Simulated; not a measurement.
# GaS (model structure) sheet: optical absorption

Wanted: the polarisability per area and the absorbance of a GaS (model structure) sheet. The structure is a model built here, which may or may not match a known phase.

Method: DFT, PBE, plane-wave PAW, default files, scalar-relativistic, independent-particle optical response without local fields.

This is a report of a sequence of runs, with most program output left out.

### Step 1. The starting structure

The cell holds 4 atoms: 2 Ga and 2 S. Its edges and angles: a = 6.120 Å, b = 3.533 Å, c = 32.819 Å, α = 90.0°, β = 90.0°, γ = 30.0°. All Se replaced by S in a single layer of GaSe. Vacuum lies along c. The height across the vacuum is the one that the program set for its solve, not the one typed.

### Step 2. Relaxation

Spectra hang on bond lengths, so the cell is first brought to its minimum.

This step: DFT, PBE, plane-wave PAW, default files, scalar-relativistic, relaxation.

Input file input.yaml:

```yaml
crystal:
  lattice:
    - [6.11977209, 0.0, 0.0]
    - [3.05988605, 1.76662603, 0.0]
    - [0.0, 0.0, 20.7757]
  atoms:
    - { symbol: Ga, position: [0.66666667, 0.0, 0.44718543] }
    - { symbol: Ga, position: [0.66666667, 0.0, 0.55281457] }
    - { symbol: S, position: [0.0, 0.0, 0.39147689] }
    - { symbol: S, position: [0.0, 0.0, 0.60852311] }
  periodic: [true, true, false]
kpoints:
  mp_grid: { grid: [15, 15, 1] }
scf:
  occupations: { method: fermi_dirac, width: 0.05 }
hamiltonian:
  xc: pbe
  pseudopotentials: { kind: paw }
output:
  forces: true
  stress: true
relax:
  f_tol: 0.02
  max_steps: 50
  cell: {}
```

On the command line:

```console
$ dft run input.yaml --threads 4 --pin off --max-ram 8192MiB --backend cpu --events-out ev --progress --plain --runs-dir out
```

Wall time 25 s (4 threads of Arm Neoverse V2, shared host); peak memory 0.76 GiB; 97 s of CPU time.

With the open boundary the program solves in a cell lengthened to 32.8 Å along the normal; volumes below are of that cell.

Step by step:

| step | energy less that of the first step (eV) | largest force component (eV/Å) | volume (Å³) |
| --- | --- | --- | --- |
| 1 | 0.0000 | 3.0486 | 354.81 |
| 2 | -0.3401 | 0.8108 | 370.66 |
| 3 | -0.3842 | 0.3136 | 373.33 |
| 4 | -0.3892 | 0.1260 | 374.35 |
| 5 | -0.3900 | 0.0011 | 374.29 |
| 6* | -0.3909 | 0.0009 | 374.29 |

Relaxation steps marked * repeat the geometry before them on a plane-wave basis chosen anew for their cell, so energy and pressure can jump there.

The run keeps the 12 symmetry operations that it works with, so distortions that break them were not tested.

| cell as run | before | after | change |
| --- | --- | --- | --- |
| a (Å) | 6.120 | 6.285 | +2.7 % |
| b (Å) | 3.533 | 3.629 | +2.7 % |

The atoms that moved most (Å, along periodic axes as changes of fractional coordinates times the final cell, across vacuum about the mean position):

| atom | dx | dy | dz | length |
| --- | --- | --- | --- | --- |
| Ga1 | 0.000 | 0.000 | -0.138 | 0.138 |
| Ga2 | 0.000 | 0.000 | 0.138 | 0.138 |
| S4 | 0.000 | 0.000 | 0.064 | 0.064 |
| S3 | 0.000 | 0.000 | -0.064 | 0.064 |

The relaxed structure:

```xyz
4
Lattice="6.2855 0.0000 0.0000 3.1427 1.8145 0.0000 0.0000 0.0000 32.8186" Properties=species:S:1:pos:R:3
Ga    4.1903    0.0000    9.1522
Ga    4.1903    0.0000   11.6235
S     0.0000    0.0000    8.0688
S     0.0000    0.0000   12.7069
```

The relaxation ends with a largest force component of 8.7e-4 eV/Å.

### Step 3. Ground state and bands

First the ground state: is it a metal or has it a gap?

This step: DFT, PBE, plane-wave PAW, default files, scalar-relativistic, ground state.

The cell differs from the one that the last finished run ended in (c 32.819 → 19.640 Å).

Input file input.yaml:

```yaml
crystal:
  lattice:
    - [6.2854612268, -8.9e-09, 0.0]
    - [3.142730616, 1.8144563612, 0.0]
    - [0.0, 0.0, 19.64]
  atoms:
    - { symbol: Ga, position: [0.6666666667, 0.0, 0.4370866701] }
    - { symbol: Ga, position: [0.6666666667, 0.0, 0.5629133299] }
    - { symbol: S, position: [0.0, 0.0, 0.3819234799] }
    - { symbol: S, position: [0.0, 0.0, 0.6180765201] }
kpoints:
  mp_grid: { grid: [14, 14, 1] }
  band_path:
    path:
      - [0.0, 0.0, 0.0]
      - [-0.5, -0.5, 0.0]
      - [0.0, -0.33333333, 0.0]
      - [0.0, 0.0, 0.0]
    npoints: 20
scf:
  occupations: { method: fermi_dirac, width: 0.05 }
  n_extra_bands: 8
hamiltonian:
  xc: pbe
  pseudopotentials: { kind: paw }
output:
  forces: true
  stress: true
  populations: true
  write_bands: true
```

Wall time 6.5 s (4 threads); peak memory 0.62 GiB.

This step gave:

| Item | Value |
| --- | --- |
| free energy | -9372.7950 eV |
| Fermi energy | -0.3893 eV |
| gap by band count | 2.369 eV |
| electrons | 38 |
| symmetry operations | 12 |
| gap on the k-mesh | 2.369 eV |
| gap on the path | 2.365 eV |
| least direct gap on the path | 2.472 eV |

There is a gap, 2.37 eV on the path, so no carriers' term is needed.

Electronic bands along the path, in eV, zero at the Fermi level; v1 is the highest filled band, c1 the lowest empty one:

| point | v4 | v3 | v2 | v1 | c1 | c2 | c3 | c4 |
| --- | --- | --- | --- | --- | --- | --- | --- | --- |
| Γ | -2.17 | -2.08 | -2.08 | -1.36 | 1.11 | 2.21 | 4.00 | 4.00 |
| halfway | -3.52 | -2.88 | -2.71 | -1.37 | 1.89 | 2.12 | 4.20 | 4.24 |
| M | -3.42 | -3.21 | -3.07 | -2.44 | 1.23 | 1.41 | 3.35 | 3.57 |
| halfway | -4.20 | -3.71 | -2.91 | -2.44 | 1.72 | 2.13 | 3.78 | 4.17 |
| K | -4.96 | -3.43 | -2.81 | -2.60 | 1.51 | 2.50 | 3.71 | 4.54 |
| halfway | -3.53 | -3.40 | -3.27 | -1.43 | 2.43 | 2.56 | 3.65 | 4.62 |
| Γ | -2.17 | -2.08 | -2.08 | -1.36 | 1.11 | 2.21 | 4.00 | 4.00 |

### Step 4. Spectrum

With the density converged, the vertical transitions are summed over the zone.

This step: DFT, PBE, plane-wave PAW, default files, scalar-relativistic, independent-particle optical response without local fields.

input.yaml, the sections that differ from step 3:

```yaml
kpoints:
  mp_grid: { grid: [14, 14, 1] }
scf:
  occupations: { method: fixed }
output:
  optics:
    e_range: [0, 10]
    de: 0.05
    sigma: 0.1
    nscf_kmesh: { grid: [27, 27, 1] }
    bands: { spectra_wanted_up_to: 10 }
# crystal, hamiltonian: as in step 3
```

Wall time 44 s (4 threads); peak memory 1.5 GiB; 2.9 min of CPU time.

This step gave:

* static polarisability along x: 3.999 Å
* onset (0.5 % absorbance, or the direct gap if higher): 3.051 eV
* strongest absorbance peak: 4.811 eV
* peak absorbance: 31.40 %
* least direct gap on the mesh: 2.472 eV
* bands summed: 44
* spectra valid up to: 14.42 eV
* program's estimate of the k-sum error in Im epsilon: 0.86 %
* electrons in the f-sum: 16.46

Absorbance of the free sheet, E ∥ x or y against photon energy; read off at these points:

photon energy (eV), absorbance of the free sheet, E ∥ x or y (%) and a bar:
```
    2.750        0.0 
    3.000        0.1 
    3.250        5.5 #####
    3.500        6.3 ######
    3.750        7.6 #######
    4.000       12.5 ############
    4.050       13.6 #############
    4.250        4.7 ####
    4.500        9.4 #########
    4.750       30.9 ##############################
    4.800       31.4 ##############################
    5.000       28.0 ###########################
    5.250       27.5 ##########################
    5.500       21.1 ####################
    5.750       18.1 #################
    6.000       16.5 ################
    6.250       15.6 ###############
    6.500       14.3 ##############
    6.750       16.1 ###############
    7.000       20.0 ###################
    7.050       20.2 ###################
    7.250       19.6 ###################
    7.500       17.9 #################
    7.750       14.4 ##############
    8.000       12.0 ############
    8.250        9.8 #########
    8.500        9.6 #########
    8.750        9.6 #########
    9.000        9.6 #########
    9.250        7.9 ########
    9.500        7.3 #######
    9.750        5.7 #####
   10.000        7.3 #######
```

Table of Im polarisability per area, E ∥ x or y by photon energy; read off at these points:

| photon energy (eV) | Im polarisability per area, E ∥ x or y (Å) |
| --- | --- |
| 2.750 | 0 |
| 3.000 | 0.0580 |
| 3.250 | 2.83 |
| 3.500 | 3.05 |
| 3.750 | 3.46 |
| 4.000 | 5.70 |
| 4.050 | 6.17 |
| 4.250 | 1.83 |
| 4.500 | 3.76 |
| 4.750 | 15.9 |
| 4.800 | 16.0 |
| 5.000 | 12.7 |
| 5.250 | 11.8 |
| 5.500 | 7.78 |
| 5.750 | 6.11 |
| 6.000 | 5.24 |
| 6.250 | 4.71 |
| 6.500 | 4.07 |
| 6.750 | 4.51 |
| 7.000 | 5.72 |
| 7.050 | 5.75 |
| 7.250 | 5.36 |
| 7.500 | 4.64 |
| 7.750 | 3.46 |
| 8.000 | 2.72 |
| 8.250 | 2.08 |
| 8.500 | 1.98 |
| 8.750 | 1.93 |
| 9.000 | 1.86 |
| 9.250 | 1.47 |
| 9.500 | 1.31 |
| 9.750 | 0.972 |
| 10.000 | 1.23 |

Re polarisability per area, E ∥ x or y against photon energy:

| photon energy (eV) | Re polarisability per area, E ∥ x or y (Å) |
| --- | --- |
| 0.00 | 4.00 |
| 0.25 | 4.01 |
| 0.50 | 4.04 |
| 0.75 | 4.09 |
| 1.00 | 4.16 |
| 1.25 | 4.26 |
| 1.50 | 4.38 |
| 1.75 | 4.55 |
| 2.00 | 4.76 |
| 2.25 | 5.05 |
| 2.50 | 5.44 |
| 2.75 | 6.03 |
| 3.00 | 7.29 |
| 3.25 | 8.08 |
| 3.50 | 7.02 |
| 3.75 | 7.48 |
| 4.00 | 7.28 |
| 4.25 | 5.64 |
| 4.50 | 12.8 |
| 4.75 | 8.35 |
| 5.00 | 1.40 |
| 5.25 | -1.63 |
| 5.50 | -3.35 |
| 5.75 | -2.19 |
| 6.00 | -2.47 |
| 6.25 | -2.25 |
| 6.50 | -0.798 |
| 6.75 | -0.555 |
| 7.00 | -1.14 |
| 7.25 | -2.29 |
| 7.50 | -3.39 |
| 7.75 | -3.28 |
| 8.00 | -3.35 |
| 8.25 | -2.80 |
| 8.50 | -2.32 |
| 8.75 | -2.32 |
| 9.00 | -2.28 |
| 9.25 | -2.32 |
| 9.50 | -2.07 |
| 9.75 | -1.73 |
| 10.00 | -1.31 |

The most distinct maxima of the absorbance of the free sheet, E ∥ x or y lie at 4.05, 4.80 and 7.05 eV, the highest at 4.8 eV. 

### Step 5. Static response with local fields

A static field by perturbation theory: the induced potential is included, and the Born charges come with it.

This step: DFT, PBE, plane-wave PAW, default files, scalar-relativistic, static field response by perturbation theory with local fields.

input.yaml, the sections that differ from step 4:

```yaml
crystal:
  lattice:
    - [6.2854612268, -8.9e-09, 0.0]
    - [3.142730616, 1.8144563612, 0.0]
    - [0.0, 0.0, 19.64]
  atoms:
    - { symbol: Ga, position: [0.6666666667, 0.0, 0.4370866701] }
    - { symbol: Ga, position: [0.6666666667, 0.0, 0.5629133299] }
    - { symbol: S, position: [0.0, 0.0, 0.3819234799] }
    - { symbol: S, position: [0.0, 0.0, 0.6180765201] }
  periodic: [true, true, false]
dielectric: {}
# kpoints, scf, hamiltonian: as in step 4
# output: removed
```

Elapsed: 1.9 min, on 4 threads; peak memory 2.8 GiB; 7.4 min of CPU time.

Read-outs, printed or worked out from the files:

- static polarisability along x: 3.664 Å

Polarisability per area with local fields (Å):

```
3.66 0.00 0.00
0.00 3.66 0.00
0.00 0.00 0.50
```

Diagonal elements. Born, by row:

| atom | Z*xx (e) | Z*yy (e) | Z*zz (e) |
| --- | --- | --- | --- |
| Ga1 | 2.305 | 2.305 | 0.192 |
| Ga2 | 2.305 | 2.305 | 0.192 |
| S3 | -2.305 | -2.305 | -0.192 |
| S4 | -2.305 | -2.305 | -0.192 |

The principal values of the polarisability per area with local fields are 0.50, 3.66 and 3.66 Å.

### Step 6. What came out

```yaml
gap_on_the_path: 2.37 eV
least_direct_gap_on_the_path: 2.47 eV
static_polarisability_along_x: 4.00 Å
onset_0p5_absorbance_or_the_direct_gap_if_higher: 3.05 eV
strongest_absorbance_peak: 4.81 eV
peak_absorbance: 31.4 %
static_polarisability_along_x_static_response_with_local_fields: 3.66 Å
```

**Reading.** At this level (PBE, independent particles) the GaS sheet has a static in-plane polarisability of 4.00 Å (3.66 Å with local fields) and absorbs 0.0 % of green light at normal incidence. The gap is indirect (2.37 eV), so absorption without phonons can begin only at the direct gap of 2.47 eV. The absorbance passes 0.5 % only at 3.05 eV, 0.58 eV above the least direct gap: the lowest transitions are weak or forbidden for this polarisation, or few states take part. In the base run the highest peak of the absorbance is 31.4 % of normally incident light, at 4.81 eV (E ∥ x, up to 10 eV). With local fields and the functional's kernel the static response is 3.66 against 4.00 for independent particles (-8 %). In the base spectrum excitons and phonon-assisted transitions are missing, and so are local fields; PBE gaps are as a rule too small, which pulls the onset down and the polarisability up. In the base run ε includes the program's bounded estimate of what the bands above those summed add. In the base run the cell is 19.6 Å high, and the in-plane polarisability is (ε − 1) times that height over 4π; a run in another cell uses its own height. Besides steps told in other documents, this task had 1 step that the program refused or didn't finish; those not told in a step above aren't shown.

[Logs are printed without paths, hosts, clocks, repeated set-up lines and the standing remarks that a program may print on its own settings, such as how far it seeks lower states.]

[Hosts, paths, dates, database ids (printed as entryN), source tags and the programs' standing remarks are cut or masked in the printed files.]
